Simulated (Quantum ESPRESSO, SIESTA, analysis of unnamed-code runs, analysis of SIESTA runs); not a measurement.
# CaF2 (Fm-3m):Ca_i (8-fold void), a ladder of methods on one cell (SIESTA), part 3 of 3

Question: at which Fermi levels does Ca_i (8-fold void) in CaF2 (Fm-3m) change its charge, and how much of the answer depends on the k-points? The model is a cell of 81 host atoms with 1 Ca put in.

SIESTA 5.4.2; SIESTA numerical-orbital DFT, PBEsol, DZP basis, PseudoDojo 0.4.1 potentials converted to PSML; charged supercells in a uniform background, point-charge correction with alignment at far sites.

So far. Step 2 (Band edges): The gap at this level is 6.52 eV. Step 3 (Relaxing each charge state): Against the host's sites the lattice moves most at charge −1 (0.27 Å); the smallest move among the states is 0.26 Å.

## 4. Corrections and levels

A charged cell interacts with its images and the background. The point-charge term, screened by the static dielectric constant, takes that out, and the potential far from the defect is aligned with the host's.

By state, in eV; the first energy still holds the atoms taken out or put in:

```tsv
charge	moment (μB)	energy over the host, electrons at the valence top	point-charge term	potential shift at far sites	its spread	correction
−1	1	-1036.82	0.247	0.200	0.090	0.047
0	0	-1044.52	0.000	-	-	0.000
+1	1	-1051.04	0.247	0.076	0.073	0.323
+2	0	-1057.59	0.987	0.013	0.067	1.014
```

Potentials at atomic sites for charge −1, some of the atoms; distances and the model charge refer to the site on which the defect was built:

```tsv
atom	distance from that site (Å)	potential less the host's (eV)	point-charge model (eV)
F8	2.277	-0.779	0.305
Ca43	3.020	-0.651	0.125
F56	4.596	-0.395	-0.038
F50	4.599	-0.410	-0.038
F53	4.602	-0.404	-0.038
Ca37	4.792	0.041	-0.045
F17	6.002	0.100	-0.069
F44	6.004	0.080	-0.069
Ca13	6.158	0.096	-0.078
F38	7.154	0.210	-0.102
Ca76	8.265	0.293	-0.117
```

Over the charge states the far sites scatter by a standard deviation of up to 0.09 eV about the model once its mean shift is taken off, which is the uncertainty of the alignment.

So at this level: (+2/+1) at 5.86 eV (6.56 without the correction), (+1/0) at 6.20 eV (6.52 without the correction) and (0/−1) at 7.74 eV (7.70 without the correction), in a gap of 6.52 eV. (0/−1) lies outside the gap, so the charge beyond is not the lowest at any Fermi level in the gap, within the error of the correction. Before or after the correction (+2/+1) and (+1/0) lie near a band edge or past it: the carrier may then sit in a band, where the correction doesn't apply, so these need not be levels of a bound state. At charge +1, 35 % of the majority spin lies within 4 Å of the centre, against 25 % for an even spread, which points to a carrier spread as in a band; the levels next to it are then no levels of a bound state.

## 5. SIESTA, PBEsol, DZP, 2×2×2

The k-points change from one point at (¼, ¼, ¼) to 2×2×2 shifted by half a step on the same structures. A defect state disperses through its periodic images, and a carrier in a host band fills it differently at other k-points; both move the energies of the states that hold these electrons.

Contents of defect.fdf:

```
SystemName                      Ca14F27
SystemLabel                     defect
NumberOfSpecies                 2
NumberOfAtoms                   82
%block ChemicalSpeciesLabel
  1   20 Ca
  2    9 F
%endblock ChemicalSpeciesLabel
LatticeConstant                 1.0 Ang
%block LatticeVectors
     0.000474000     8.266131000     8.266131000
     8.266131000     0.000474000     8.266131000
     8.266131000     8.266131000     0.000474000
%endblock LatticeVectors
AtomicCoordinatesFormat         Fractional
%block AtomicCoordinatesAndAtomicSpecies
    -0.015846612    -0.015725509     0.015369055  1
     0.249952518     0.249782175     0.250128669  2
     0.086861666     0.087201868     0.071783009  2
[... 1 atom line left out ...]
     0.247157185     0.244255177     0.595029834  2
[... 2 atom lines left out ...]
     0.245417404     0.246687236     0.912609498  2
[... 9 atom lines left out ...]
     0.087956643     0.404333550     0.752681298  2
[... 43 atom lines left out ...]
     0.928677729     0.245771216     0.911737878  2
[... 19 atom lines left out ...]
     0.166758634     0.165627205     0.833575077  1
%endblock AtomicCoordinatesAndAtomicSpecies
%block kgrid.MonkhorstPack
    2   0   0  0.50
    0   2   0  0.50
    0   0   2  0.50
%endblock kgrid.MonkhorstPack
XC.Functional                   GGA
XC.Authors                      PBEsol
PAO.BasisSize                   DZP
PAO.EnergyShift                 0.005 Ry
Mesh.Cutoff                     300 Ry
NetCharge                       2.0
OccupationFunction              FD
ElectronicTemperature           0.01 eV
MaxSCFIterations                150
SCF.MustConverge                true
SCF.Mixer.Method                Pulay
SCF.Mixer.Weight                0.2
SCF.Mixer.History               10
SCF.DM.Tolerance                1.0e-4
SCF.H.Tolerance                 1.0e-3 eV
WriteForces                     true
Charge.Mulliken                 end
SaveRho                         true
SaveElectrostaticPotential      true
Charge.Hirshfeld                end
Charge.Voronoi                  end
```

Command:

```
OMP_NUM_THREADS=1 siesta defect.fdf > defect.out
```

Log:

```text
Version         : 5.4.2

                           ***********************
                           *  WELCOME TO SIESTA  *
                           ***********************

[...]
reinit: Reading from file defect.fdf

reinit: -----------------------------------------------------------------------
reinit: System Name: Ca14F27
reinit: -----------------------------------------------------------------------
reinit: System Label: defect
reinit: -----------------------------------------------------------------------

initatom: Reading input for the pseudopotentials and atomic orbitals ----------
Species number:   1 Atomic number:   20 Label: Ca
Species number:   2 Atomic number:    9 Label: F

[... pseudopotential checks and orbital generation ...]

prinput: Basis input

PAO.BasisType split

%block ChemicalSpeciesLabel
    1   20 Ca                      # Species index, atomic number, species label
    2    9 F                       # Species index, atomic number, species label
%endblock ChemicalSpeciesLabel

%block PAO.Basis                 # Define Basis set
# WARNING: This information might be incomplete!
Ca                    4                    # Species label, number of l-shells
 n=3   0   1                         # n, l, Nzeta
   3.400
   1.000
 n=4   0   2                         # n, l, Nzeta
   9.113      6.702
   1.000      1.000
 n=3   1   1                         # n, l, Nzeta
   3.897
   1.000
 n=4   1   1                         # n, l, Nzeta
   9.113
   1.000
F                     2                    # Species label, number of l-shells
 n=2   0   2                         # n, l, Nzeta
   3.462      2.100
   1.000      1.000
 n=2   1   2 P   1                   # n, l, Nzeta, Polarization, NzetaPol
   4.300      2.583
   1.000      1.000
[...]
1    0.005430    0.023446   -0.020820
     2   -0.001724   -0.002512   -0.003036
     3    0.004605    0.005688   -0.000663
[...]
81   -0.000481    0.002129    0.000138
    82    0.000344    0.003624    0.006654
   Tot    0.017547   -0.000484   -0.152417
   Max    0.030604
   Res    0.009605    sqrt( Sum f_i^2 / 3N )
   Max    0.030604    constrained
[...]
Stress tensor Voigt[x,y,z,yz,xz,xy] (kbar):      -25.21      -25.25      -25.13       -0.18       -0.10       -0.08
(Free)E + p*V (eV/cell)   -65640.5965
Target enthalpy (eV/cell)   -65658.3577
[...]
siesta: Final energy (eV):
siesta:  Band Struct. =  -14118.703814
siesta:       Kinetic =   33917.493314
siesta:       Hartree =   16849.945185
siesta:         Exch. =  -12640.547951
siesta:         Corr. =    -924.929861
siesta:   Exch.-corr. =  -13565.477811
siesta:  Ion-electron =  -67353.826596
siesta:       Ion-ion =  -35506.491763
siesta:         Total =  -65658.357671
siesta:         Fermi =      -3.564136
[...]
siesta: Stress tensor (static) (eV/Ang**3):
siesta:    -0.015733   -0.000047   -0.000062
siesta:    -0.000047   -0.015758   -0.000113
siesta:    -0.000062   -0.000113   -0.015683
[...]
siesta: Cell volume =       1129.534472 Ang**3
[...]
siesta: Pressure (static):
siesta:                Solid            Molecule  Units
siesta:           0.00017126          0.00017737  Ry/Bohr**3
siesta:           0.01572432          0.01628543  eV/Ang**3
siesta:          25.19313160         26.09213389  kBar
[...]
mulliken: Qtot =      656.000

Mulliken Atomic Populations:
Atom #   charge [q] valence [e]  Species
     1     1.359362    8.640638  Ca
     2    -0.648048    7.648048  F
     3    -0.630958    7.630958  F
     4     1.338238    8.661762  Ca
     5    -0.630848    7.630848  F
[...]
7     1.338382    8.661618  Ca
[...]
79     1.302147    8.697853  Ca
    80    -0.659866    7.659866  F
    81    -0.648370    7.648370  F
    82     1.333974    8.666026  Ca
 Total     2.000000

[...]
Job completed
```

On the kept structures the largest force at this level is 0.07 eV/Å, so they are close to rest here too.

At charge +1 and −1 filled and empty levels, counted over both spins and all k-points, touch or overlap: the last carrier shares a level or a band, or the held moment keeps an electron of one spin above an empty level of the other.

By state, in eV; the first energy still holds the atoms taken out or put in:

```tsv
charge	moment (μB)	energy over the host, electrons at the valence top	point-charge term	potential shift at far sites	its spread	correction
−1	1	-1036.42	0.247	0.189	0.083	0.058
0	0	-1043.84	0.000	-	-	0.000
+1	1	-1050.71	0.247	0.060	0.070	0.307
+2	0	-1057.61	0.987	0.013	0.068	1.013
```

Against the first level the gap goes from 6.52 to 6.52 eV, and the level that moves most, (+1/0), from 6.20 to 6.56 eV. Both gaps come from the dense mesh of the unit cell, so this step does not test the gap.

## 6. Side by side

Gap and levels in eV, each above its own valence top:

```tsv
level of method	gap	(+2/+1)	(+1/0)	(0/−1)	runs
SIESTA, PBEsol, DZP, k = ¼	6.52	5.86	6.20	7.74	relaxations
SIESTA, PBEsol, DZP, 2×2×2	6.52	6.20	6.56	7.48	single points
```

Values below zero or above the gap of their row lie outside the gap.

## 7. Summary of results

| Item | Value |
| --- | --- |
| gap of the host (SIESTA, PBEsol) | 6.52 eV |
| level (plus 2/plus 1), SIESTA, PBEsol, DZP, k = ¼ | 5.86 eV above the valence top, near a band edge before or after the correction |
| level (plus 1/0), SIESTA, PBEsol, DZP, k = ¼ | 6.20 eV above the valence top, near a band edge before or after the correction |
| level (plus 2/plus 1), SIESTA, PBEsol, DZP, 2×2×2 | 6.20 eV above the valence top, near a band edge before or after the correction |
| level (plus 1/0), SIESTA, PBEsol, DZP, 2×2×2 | 6.56 eV above the valence top, near a band edge before or after the correction |

At the level trusted most (SIESTA, PBEsol, DZP, 2×2×2) the charge changes at 6.20 eV (+2/+1) above the valence top, in a gap of 6.52 eV. Without the point-charge correction (+2/+1) would lie near a band edge or past it, so the depth rests on a correction that holds for a bound carrier alone. At charge +1, 38 % of the majority spin on the atoms lies within 4 Å of the centre, against 25 % for an even spread over the atoms of the kind that holds most of it, between a bound and a band state. (+2/+1), (+1/0) and (0/−1) reach a band edge before or after the correction; the carrier may then sit in a band, where the point-charge correction doesn't apply and the value depends on how these k-points fill the band, which is not corrected here. Formation energies are not given at the first level: a reference phase is missing there, or was set aside because this basis describes it badly (a cell off by over 15 % in volume, or a metal left under stress). Only the charges −1, 0, +1 and +2 were placed; others may be stable too. SIESTA's default basis gives Ca no d functions, which their compounds' conduction bands and lattices need. Keep in mind: PBEsol makes the gap too small and tends to spread out bound carriers.

[Logs are printed without paths, hosts, clocks, repeated set-up lines and the standing remarks that a program may print on its own settings, such as how far it seeks lower states.]

[Hosts, paths, dates, database ids (printed as entryN), source tags and the programs' standing remarks are cut or masked in the printed files.]

[For some hosts the program warned that the k-mesh of the response run may be too coarse for force constants and the static dielectric constant; such warnings are not shown here.]

[Charge tables in the logs are Mulliken or Hirshfeld populations, whose sizes and signs can differ; where basis functions stand at a vacancy, SIESTA counts their charge against the missing atom's valence.]

[In relaxation paths of CP2K, step 0 can be the structure after the first move, since the trajectory file begins there, and the last row can be the final structure solved once more.]

[This study's Quantum ESPRESSO runs used version 7.5.]
